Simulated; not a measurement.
## How fast states decay through ScHO2

How good a tunnel barrier is ScHO2, and along which direction does it leak most?

Method: PBE DFT, plane waves, PAW files, in the first sound run; inputs show where later runs differ.

## 1. The structure

Symmetry: R-3m, No. 166, trigonal system. The conventional cell has a = 3.233 Å, b = 3.233 Å, c = 13.593 Å, α = 90.00°, β = 90.00°, γ = 120.00°. Nearest to Sc lie 6 O at 2.14 Å. Nearest to H lie 2 O at 1.22 Å. O has 1 H at 1.22 Å and 3 Sc at 2.14 Å nearest. Farther neighbours and most contacts between anions are not listed.

## 2. Band edges

The energy window and the wavevectors of the next steps follow from the band edges, so these are searched first, off the mesh as well.

File input.yaml:

```yaml
crystal:
  lattice:
    - [1.6165890435, 0.9333381194, 4.5309241552]
    - [-1.6165890435, 0.9333381194, 4.5309241552]
    - [0.0, -1.8666762389, 4.5309241552]
  atoms:
    - { symbol: Sc, position: [0.0, 0.0, 0.0] }
    - { symbol: H, position: [0.5, 0.5, 0.5] }
    - { symbol: O, position: [0.589701, 0.589701, 0.589701] }
    - { symbol: O, position: [0.410299, 0.410299, 0.410299] }
kpoints:
  mp_grid: { grid: [8, 8, 8] }
  band_path: { path: [VBM, CBM], npoints: 30 }
scf:
  occupations: { method: fixed }
hamiltonian:
  xc: pbe
output:
  eigenvalues: true
```

Launch:

```sh
$ dft run input.yaml --threads 2 --pin off --max-ram 4096MiB --backend cpu --events-out ev --progress --plain --runs-dir out
```

Numbers of over 12 decimals in the logs are rounded to 6 here.

What it wrote:

```text
basis.fft_grid_basis auto: the FFT boxes are laid along the combinations [[1, 0, -1], [0, 1, -1], [0, 0, 1]] of the cell's own vectors, 3.233, 3.233 and 4.900 Å long. The dense box has 24×24×36 points. Along the cell's own vectors, as sized, it would have 36×36×36, 2.25 times as many. Of the 12 symmetry operations that the crystal satisfies within crystal.symmetry.tolerance (time reversal apart; of a slab, those that [...]
Engine: dft, x86_64-unknown-linux-gnu
Pseudopotentials: kind: paw
Pseudopotential: Sc, paw, valence charge 11, recommended cutoff 420 eV (normal), Sc.paw
Pseudopotential: H, paw, valence charge 1, recommended cutoff 420 eV (normal), H.paw
Pseudopotential: O, paw, valence charge 6, recommended cutoff 420 eV (normal), O.paw
Functional definition: PBE
  parameter kappa = 0.804
  parameter beta = 0.066725
  exchange = pbe_x(kappa = kappa, mu = beta*pi^2/3)
  correlation = pbe_c(beta = beta)
Crystal: 4 atoms, lattice volume = 41.018 Å³
Basis set: ecut = 420 eV, 831 PW (Γ), FFT grids on a1−a3, a2−a3, a3
Bands: 16, of which v1, the nominal top of the filled ones, is band 12 counted from 1 (11 counted from 0)
Symmetry: 12 space group operations
Space group: R-3m (ITA 166), of the structure as read, at distance tolerance 3.4e-5 Å
k-points: 65 of 512
Non-local potential: Sc, projectors of the file, l = 0: 3, l = 1: 2, l = 2: 3, l = 3: 1
Non-local potential: H, projectors of the file, l = 0: 2, l = 1: 1
Non-local potential: O, projectors of the file, l = 0: 2, l = 1: 2, l = 2: 1
PAW form: soft (Blöchl's): semilocal exchange-correlation on the pseudo side does not see the compensation charge
PAW one-centre angular grid: Sc, 590 points (default); XC on 64 Gauss nodes
PAW one-centre angular grid: H, 110 points (default); XC on 64 Gauss nodes
PAW one-centre angular grid: O, 110 points (default); XC on 64 Gauss nodes
Initial density: superposition of atomic densities (neutral atoms: chi_scale 0, normalization atom), corrected by the library's trained network
Initial wavefunctions: pseudopotential atomic-orbital guess
Functional: x = pbe(κ = 0.804, μ = 0.219515), c = pbe(β = 0.066725)
SCF iter   1: F=—  HF=-3291.826680 eV  |F-HF|=—  |Δ(HF+E_count)|=         —  Δρ=2.20e-3  dr2=1.51e-3  ethr=1.77e-3  ⟨swp⟩=3.2  Hψ=4455  notcnv=0  defer=110
preconditioner: auto → none  [insulator: Δε(μ)=3.944 eV  Ē_g=16.928 eV  n_scr=14 (ndim 8)  ℏωp=27.2 eV  f_vac=0.103  ε∞_Penn≈3.6]
SCF iter   2: F=—  HF=-3291.827141 eV  |F-HF|=—  |Δ(HF+E_count)|=   4.61e-4  Δρ=1.65e-3  dr2=7.10e-4  ethr=6.29e-6  ⟨swp⟩=2.4  Hψ=2156  notcnv=0  defer=128
SCF iter   3: F=—  HF=-3291.827198 eV  |F-HF|=—  |Δ(HF+E_count)|=   5.74e-5  Δρ=7.44e-4  dr2=1.66e-4  ethr=2.96e-6  ⟨swp⟩=2.0  Hψ=1610  notcnv=0  defer=128
SCF iter   4: F=—  HF=-3291.827289 eV  |F-HF|=—  |Δ(HF+E_count)|=   9.08e-5  Δρ=3.29e-4  dr2=3.12e-5  ethr=6.90e-7  ⟨swp⟩=2.2  Hψ=1291  notcnv=0  defer=32
SCF iter   5: F=—  HF=-3291.827311 eV  |F-HF|=—  |Δ(HF+E_count)|=   2.22e-5  Δρ=7.74e-5  dr2=1.54e-6  ethr=1.30e-7  ⟨swp⟩=2.1  Hψ=1403  notcnv=0
SCF iter   6: F=-3291.827313 eV  HF=-3291.827313 eV  |F-HF|=2.98e-8  |Δ(HF+E_count)|=   1.73e-6  Δρ=9.06e-6  dr2=1.67e-8  ethr=4.17e-10  ⟨swp⟩=3.6  Hψ=3985  notcnv=0
SCF 1 converged in 6 iterations: F = -3291.827313 eV  dr2 = 1.67e-8
  greatest PAW one-centre occupation: 0.998 electrons in one spin orbital (limit 2), on the Sc atom at site 0 (counted from 0), in its partial waves of l = 0
NSCF: frozen V_eff on 32 k-points
NSCF: frozen V_eff on 32 k-points
[...]
SCF converged after 6 iterations
Free energy (F): -3291.827313 eV
Harris-Foulkes:  -3291.827313 eV  (|F-HF|=2.98e-8)
Internal energy: -3291.827313 eV  (E = F + TS)
E sigma→0 (E₀):  -3291.827313 eV
Fermi energy:    5.934392 eV
--- Per-component energies (eV) ---
  E_band       = -201.952403
  E_kinetic    = 627.713657
  E_local      = -1699.629935  (includes V_loc(G=0)·N_el)
  E_nonlocal   = 175.375034
  E_hartree    = 606.223817
  E_xc         = -263.175610
  E_vxc        = -332.118890  (∫ρ·V_xc dr)
  E_paw        = -1270.756485  (= ΣΔE_a)
  E_vpaw       = -185.745219  (= ΣTr[D̂ρ^β])
  E_aug_tail   = 0.004118  (compensation charges beyond the density's cutoff)
  E_ewald      = -1467.581909
  E_smearing   = -0.000000  (= −TS)
  E_closure    = 0.000000  (closes the sum)
  Σ components = -3291.827313   (vs F -3291.827313, Δ=0.00e0)
--- Band table (eV; the first three rows and the last of 65) ---
  k-point 0: bands = [... 8 lower, 3.6900, 5.3523, 5.3523, 5.7818, 10.5703, 10.6998, 10.6998, 12.0360]
  k-point 1: bands = [... 8 lower, 3.7701, 4.8175, 5.2301, 5.8426, 10.5690, 10.7904, 10.9095, 12.5498]
  k-point 2: bands = [... 8 lower, 3.9021, 3.9728, 5.0477, 5.7769, 10.4185, 11.0553, 11.3511, 13.2137]
  k-point 64: bands = [... 8 lower, 3.4184, 3.4184, 5.7961, 5.7961, 10.7279, 10.7279, 11.5193, 13.2000]
```

The job ended after 7.2 s (2 threads of AMD EPYC 7R43, shared host; peak memory 0.37 GiB; 8.3 s of CPU time).

Numbers from this step:

```yaml
free_energy: -3291.8273 eV
fermi_energy: 5.934 eV
gap_on_the_k_mesh: 3.970 eV
gap_on_path: 3.970 eV, by band count; negative where bands overlap
direct_gap_on_path: 4.514 eV
edge_places_on_path: 0, 0.8775 1/A along the path
```

Electronic bands along the path, in eV, zero at the Fermi level (highest filled level under fixed occupations); v1 is the highest filled band, c1 the lowest empty one:

```
  point     v4     v3     v2     v1    c1    c2    c3    c4
    VBM  -2.11  -1.64  -1.04   0.00  4.64  4.82  5.38  7.03
halfway  -2.21  -1.73  -1.27  -0.40  4.18  5.45  5.72  6.75
    CBM  -2.45  -1.67  -1.29  -0.72  3.97  5.60  5.90  7.06
```

The electronic bands as a text plot (rows in eV, shown from -6.0 to 6.7 only; labels by their first letter):

```
    6.5 |                         ++
    6.0 |                       +++++++++++++++++++++++++++++++++
    5.4 |++++++++++++++++++++++++++++++++++++++++++++++++++++++++
    4.9 |++++++++++++++
    4.4 | +++++++++++++++++++++++++++++++++++
    3.8 |                                    ++++++++++++++++++++
    3.3 |
    2.8 |
    2.2 |
    1.7 |
    1.2 |
    0.6 |
    0.1 |******************
   -0.4 |                  ******************************
   -1.0 |********************                            ********
   -1.5 |************        ************************************
   -2.0 |******************************************
   -2.6 |********************************************************
   -3.1 |
   -3.6 |
   -4.2 |
   -4.7 |
   -5.2 |
   -5.8 |********************************************************
         V                                                      C
```

The searched edges give 3.97 eV, as on the mesh.

## 3. Decaying states in the gap

This step: PBE DFT, plane waves, PAW files; complex bands by layer matching along the plane's normal.

The same crystal is laid in a cell whose first two vectors span the (101) plane (indices of the standard conventional cell, whose axes can be ordered otherwise than in the bulk input). At fixed energy and wavevector in the plane the solver finds all kz, real and complex. A few wavevectors are listed, (0, 0), (0, -0.5) and (-0.5, -0.5) in units of the plane's reciprocal vectors; the slowest state needn't be among them.

File input.yaml:

```yaml
crystal:
  lattice:
    - [3.233178087, 0.0, 0.0]
    - [1.6165890435, 4.62605596, 0.0]
    - [-1.6165890435, 0.5649218596, 2.7424339006]
  atoms:
    - { symbol: Sc, position: [0.0, 0.0, 0.0] }
    - { symbol: H, position: [0.0, 0.5, 0.5] }
    - { symbol: O, position: [0.179402, 0.230897, 0.589701] }
    - { symbol: O, position: [0.820598, 0.769103, 0.410299] }
kpoints:
  mp_grid: { grid: [9, 9, 9] }
scf:
  occupations: { method: fixed }
hamiltonian:
  xc: pbe
output:
  eigenvalues: true
  transmission:
    leads: [[0, 0]]
    kpoints: [[0.0, 0.0], [0.0, -0.5], [-0.5, -0.5]]
    e_range: [-1.0, 4.97]
    de: 0.15
```

What it wrote:

```text
[...]
Crystal: 4 atoms, lattice volume = 41.018 Å³
Basis set: ecut = 420 eV, 831 PW (Γ)
Bands: 16, of which v1, the nominal top of the filled ones, is band 12 counted from 1 (11 counted from 0)
Symmetry: 12 space group operations
[...]
k-points: 85 of 729
[...]
SCF iter   1: F=—  HF=-3291.826563 eV  |F-HF|=—  |Δ(HF+E_count)|=         —  Δρ=2.20e-3  dr2=1.51e-3  ethr=1.77e-3  ⟨swp⟩=3.2  Hψ=5833  notcnv=0  defer=143
[...]
SCF iter   6: F=-3291.827230 eV  HF=-3291.827230 eV  |F-HF|=2.81e-8  |Δ(HF+E_count)|=   1.75e-6  Δρ=8.90e-6  dr2=1.66e-8  ethr=4.17e-10  ⟨swp⟩=3.6  Hψ=5235  notcnv=0
SCF 1 converged in 6 iterations: F = -3291.827230 eV  dr2 = 1.66e-8
[...]
transmission: 4 of 12 steps passed
transmission: 8 of 12 steps passed
transmission: 12 of 12 steps passed
SCF converged after 6 iterations
Free energy (F): -3291.827230 eV
[...]
Internal energy: -3291.827230 eV  (E = F + TS)
E sigma→0 (E₀):  -3291.827230 eV
Fermi energy:    5.930747 eV
[...]
--- Band table (eV; the first three rows and the last of 85) ---
  k-point 0: bands = [... 8 lower, 3.6900, 5.3523, 5.3523, 5.7818, 10.5703, 10.6998, 10.6998, 12.0360]
  k-point 1: bands = [... 8 lower, 3.7549, 4.9180, 5.2527, 5.8341, 10.5817, 10.7650, 10.8686, 12.4473]
  k-point 2: bands = [... 8 lower, 3.8802, 4.0944, 5.0760, 5.8224, 10.4519, 10.9931, 11.2508, 13.1880]
  k-point 84: bands = [... 8 lower, 3.4329, 3.8813, 4.8569, 4.9970, 10.7706, 11.1606, 11.4924, 13.2090]
--- Transmission ---
  basis      : 135 plane waves across, 4 finite elements along
  points     : 3, as listed
  energies   : 40 from -1.000000 to 4.850000 eV about the Fermi level, 0.150000 eV apart; the leads are filled to 1.998138 eV, and channels, transmission and decay are at 2.000000 eV
  crystal 0  : Sc1O2H1, at the sites [0, 0], period 2.7424 Å: whole cells are its period
    offset         : up to 0.0000 Å between an atom of the period and one for which it stands
    channels       : 0.000000e0 a spin
    conductance    : none, the energies end too early or step too widely for 300 K: set another output.transmission.e_range or a lower de, or, where they end at an eighth of basis.ecutwfc, a higher one
    slowest decay  : 0.4094 /Å at (0.0000, 0.0000)
```

Run time: 17 s. Hardware: 2 threads; peak memory 0.45 GiB; 22 s of CPU time.

This step gave:

```yaml
free_energy: -3291.8272 eV
fermi_energy: 5.931 eV
gap_on_the_k_mesh: 3.996 eV
level_to_which_the_leads_are_filled: 1.998 eV from the Fermi level
decay_constant_at_the_filling_level_zone_centre: 0.4094 Å⁻¹
decay_constant_at_the_filling_level_slowest_listed_point: 0.4094 Å⁻¹
```

K parallel (0, 0); values up to 1.5 1/Å, a degenerate pair printed once or twice; energies at which all values exceed this have no row. The Im kz of the slowest decaying states by energy, zero at the highest filled level on the SCF mesh:

```
energy (eV)  decay 1 (Å⁻¹)  decay 2 (Å⁻¹)  decay 3 (Å⁻¹)  decay 4 (Å⁻¹)
      -1.00          0.234          0.464          0.878              -
      -0.55         0.0631          0.128          0.389          0.442
      -0.10          0.223          0.441          0.622          0.903
       0.05          0.240          0.259          0.485          0.660
       0.20          0.285          0.329          0.519          0.694
       0.65          0.340          0.467          0.588          0.773
       1.10          0.375          0.544          0.626          0.831
       1.55          0.398          0.594          0.644          0.876
       2.00          0.409          0.627          0.646          0.909
       2.30          0.412          0.640          0.642          0.902
       2.75          0.408          0.619          0.653          0.888
       3.20          0.394          0.582          0.652          0.861
       3.65          0.367          0.524          0.636          0.804
       3.95          0.338          0.469          0.619          0.701
       4.40          0.249          0.339          0.604          0.971
       4.85          0.276          0.681          0.737          0.952
```

K parallel (0, -0.5); values up to 1.5 1/Å, a degenerate pair printed once or twice; energies at which all values exceed this have no row. Im kz of the slowest decaying states against energy, zero at the highest filled level on the SCF mesh:

```
energy (eV)  decay 1 (Å⁻¹)  decay 2 (Å⁻¹)  decay 3 (Å⁻¹)  decay 4 (Å⁻¹)
      -1.00          0.600           1.00           1.27           1.32
      -0.70         0.0760          0.625           1.14           1.30
      -0.40          0.327          0.647           1.15           1.28
      -0.10         0.0842          0.126          0.431          0.664
       0.05          0.187          0.277          0.468          0.672
       0.20          0.246          0.360          0.499          0.678
       0.50          0.326          0.465          0.547          0.689
       0.80          0.382          0.530          0.583          0.696
       1.10          0.425          0.573          0.610          0.700
       1.40          0.458          0.602          0.628          0.701
       1.70          0.485          0.620          0.640          0.699
       2.00          0.506          0.629          0.643          0.693
       2.15          0.515          0.630          0.642          0.689
       2.45          0.530          0.627          0.631          0.678
       2.75          0.540          0.607          0.616          0.663
       3.05          0.547          0.564          0.598          0.644
       3.35          0.493          0.550          0.571          0.620
       3.65          0.378          0.534          0.548          0.590
       3.95          0.110          0.482          0.541          0.555
       4.25          0.408          0.512          0.527          0.815
       4.55          0.291          0.464          0.500          0.797
       4.85          0.203          0.430          0.433          0.776
```

K parallel (-0.5, -0.5); values up to 1.5 1/Å, a degenerate pair printed once or twice; energies at which all values exceed this have no row. Im kz of the slowest decaying states against energy, zero at the highest filled level on the SCF mesh:

```
energy (eV)  decay 1 (Å⁻¹)  decay 2 (Å⁻¹)  decay 3 (Å⁻¹)  decay 4 (Å⁻¹)
      -1.00          0.249          0.444           1.28           1.33
      -0.70          0.169          0.185          0.419          0.424
      -0.40          0.327          0.374          0.499          0.802
      -0.10          0.408          0.422          0.564          0.954
       0.05          0.439          0.440          0.591           1.00
       0.20          0.456          0.466          0.614           1.05
       0.50          0.481          0.509          0.652           1.15
       0.80          0.500          0.542          0.681           1.16
       1.10          0.512          0.567          0.705           1.16
       1.40          0.519          0.585          0.722           1.16
       1.70          0.520          0.597          0.735           1.14
       2.00          0.514          0.601          0.744           1.12
       2.15          0.509          0.600          0.747           1.10
       2.45          0.492          0.592          0.749           1.08
       2.75          0.467          0.574          0.748           1.06
       3.05          0.428          0.545          0.743           1.05
       3.35          0.372          0.502          0.734           1.03
       3.65          0.283          0.440          0.720           1.02
       3.95         0.0813          0.345          0.703           1.01
       4.25          0.164          0.682          0.993           1.01
       4.55          0.656          0.971          0.988          0.993
       4.85         0.0657          0.625          0.933          0.950
```

At the listed wavevectors the last open channel is at -0.10 eV and the next at +4.10 eV on the grid. At +2.00 eV, the grid energy nearest the filling level (the middle of the gap on the SCF mesh), the slowest state at the listed wavevectors decays with κ = 0.409 Å⁻¹, its amplitude falling by e over 2.4 Å. Through 1 nm of this crystal that state's transmission falls by exp(−2 × 0.409 Å⁻¹ × 10 Å) = 2.8e-4.

## 4. Decay over the two-dimensional zone

The listed points could miss the slowest state, so one energy near mid-gap is solved on a mesh of 16×8.

input.yaml, as its differences from that of step 3:

```diff
@@ -18,6 +18,2 @@
   eigenvalues: true
-  transmission:
-    leads: [[0, 0]]
-    kpoints: [[0.0, 0.0], [0.0, -0.5], [-0.5, -0.5]]
-    e_range: [-1.0, 4.97]
-    de: 0.15
+  transmission: { leads: [[0, 0]], kmesh: [16, 8], e_range: [1.99, 2.0], de: 0.05 }
```

What it wrote:

```text
[...]
Crystal: 4 atoms, lattice volume = 41.018 Å³
Basis set: ecut = 420 eV, 831 PW (Γ)
Bands: 16, of which v1, the nominal top of the filled ones, is band 12 counted from 1 (11 counted from 0)
Symmetry: 12 space group operations
[...]
k-points: 85 of 729
[...]
SCF iter   1: F=—  HF=-3291.826563 eV  |F-HF|=—  |Δ(HF+E_count)|=         —  Δρ=2.20e-3  dr2=1.51e-3  ethr=1.77e-3  ⟨swp⟩=3.2  Hψ=5833  notcnv=0  defer=143
[...]
SCF iter   6: F=-3291.827230 eV  HF=-3291.827230 eV  |F-HF|=2.81e-8  |Δ(HF+E_count)|=   1.75e-6  Δρ=8.90e-6  dr2=1.66e-8  ethr=4.17e-10  ⟨swp⟩=3.6  Hψ=5235  notcnv=0
SCF 1 converged in 6 iterations: F = -3291.827230 eV  dr2 = 1.66e-8
[...]
transmission: 32 of 264 steps passed
transmission: 64 of 264 steps passed
[...]
transmission: 264 of 264 steps passed
SCF converged after 6 iterations
Free energy (F): -3291.827230 eV
[...]
Internal energy: -3291.827230 eV  (E = F + TS)
E sigma→0 (E₀):  -3291.827230 eV
Fermi energy:    5.930747 eV
[...]
--- Band table (eV; the first three rows and the last of 85) ---
  k-point 0: bands = [... 8 lower, 3.6900, 5.3523, 5.3523, 5.7818, 10.5703, 10.6998, 10.6998, 12.0360]
  k-point 1: bands = [... 8 lower, 3.7549, 4.9180, 5.2527, 5.8341, 10.5817, 10.7650, 10.8686, 12.4473]
  k-point 2: bands = [... 8 lower, 3.8802, 4.0944, 5.0760, 5.8224, 10.4519, 10.9931, 11.2508, 13.1880]
  k-point 84: bands = [... 8 lower, 3.4329, 3.8813, 4.8569, 4.9970, 10.7706, 11.1606, 11.4924, 13.2090]
--- Transmission ---
  basis      : 135 plane waves across, 4 finite elements along
  points     : 66, standing for a mesh of 16 x 8
  energies   : 1 from 1.990000 to 1.990000 eV about the Fermi level; the leads are filled to 1.998138 eV, and channels, transmission and decay are at 1.990000 eV
  crystal 0  : Sc1O2H1, at the sites [0, 0], period 2.7424 Å: whole cells are its period
[...]
channels       : 0.000000e0 a spin
    conductance    : none, crystal 0 has no channel at the energies, or these end too early or step too widely for 300 K: set another output.transmission.e_range or a lower de, or, where they end at an eighth of basis.ecutwfc, a higher one
    slowest decay  : 0.4092 /Å at (0.0000, 0.0000)
```

Run time: 31 s. Hardware: 2 threads; peak memory 0.44 GiB; 41 s of CPU time.

This step gave:

| Property | Result |
| --- | --- |
| least decay constant on the mesh | 0.4092 Å⁻¹ |

Slowest decay constant (1/Å; 0 where a channel is open) over k1 and k2. At 1.9900 eV from the Fermi level.

Values, 8 rows by 16 columns:
```
0.525 0.528 0.539 0.544 0.530 0.515 0.523 0.548 0.491 0.540 0.515 0.496 0.502 0.529 0.544 0.533
0.554 0.539 0.539 0.543 0.517 0.501 0.515 0.526 0.459 0.502 0.512 0.499 0.500 0.523 0.552 0.559
0.525 0.522 0.538 0.536 0.502 0.495 0.512 0.476 0.425 0.455 0.517 0.516 0.512 0.526 0.552 0.546
0.514 0.525 0.544 0.524 0.500 0.507 0.517 0.444 0.409 0.444 0.517 0.507 0.500 0.524 0.544 0.525
0.525 0.546 0.552 0.526 0.512 0.516 0.517 0.455 0.425 0.476 0.512 0.495 0.502 0.536 0.538 0.522
0.554 0.559 0.552 0.523 0.500 0.499 0.512 0.502 0.459 0.526 0.515 0.501 0.517 0.543 0.539 0.539
0.525 0.533 0.544 0.529 0.502 0.496 0.515 0.540 0.491 0.548 0.523 0.515 0.530 0.544 0.539 0.528
0.514 0.521 0.538 0.541 0.517 0.508 0.523 0.552 0.506 0.552 0.523 0.508 0.517 0.541 0.538 0.521
```
Columns: k1 (b1) from -0.5 to 0.438; rows upwards: k2 (b2) from -0.5 to 0.375.

The least value on the mesh is 0.409 Å⁻¹ at +1.99 eV. At that energy the listed points give about 0.409 Å⁻¹ by interpolation, so the mesh holds no clearly slower state.

(Continued in part 2 of 3.)

[Logs are printed without paths, hosts, clocks, repeated set-up lines and the standing remarks that a program may print on its own settings, such as how far it seeks lower states.]

[Hosts, paths, dates, database ids (printed as entryN), source tags and the programs' standing remarks are cut or masked in the printed files.]
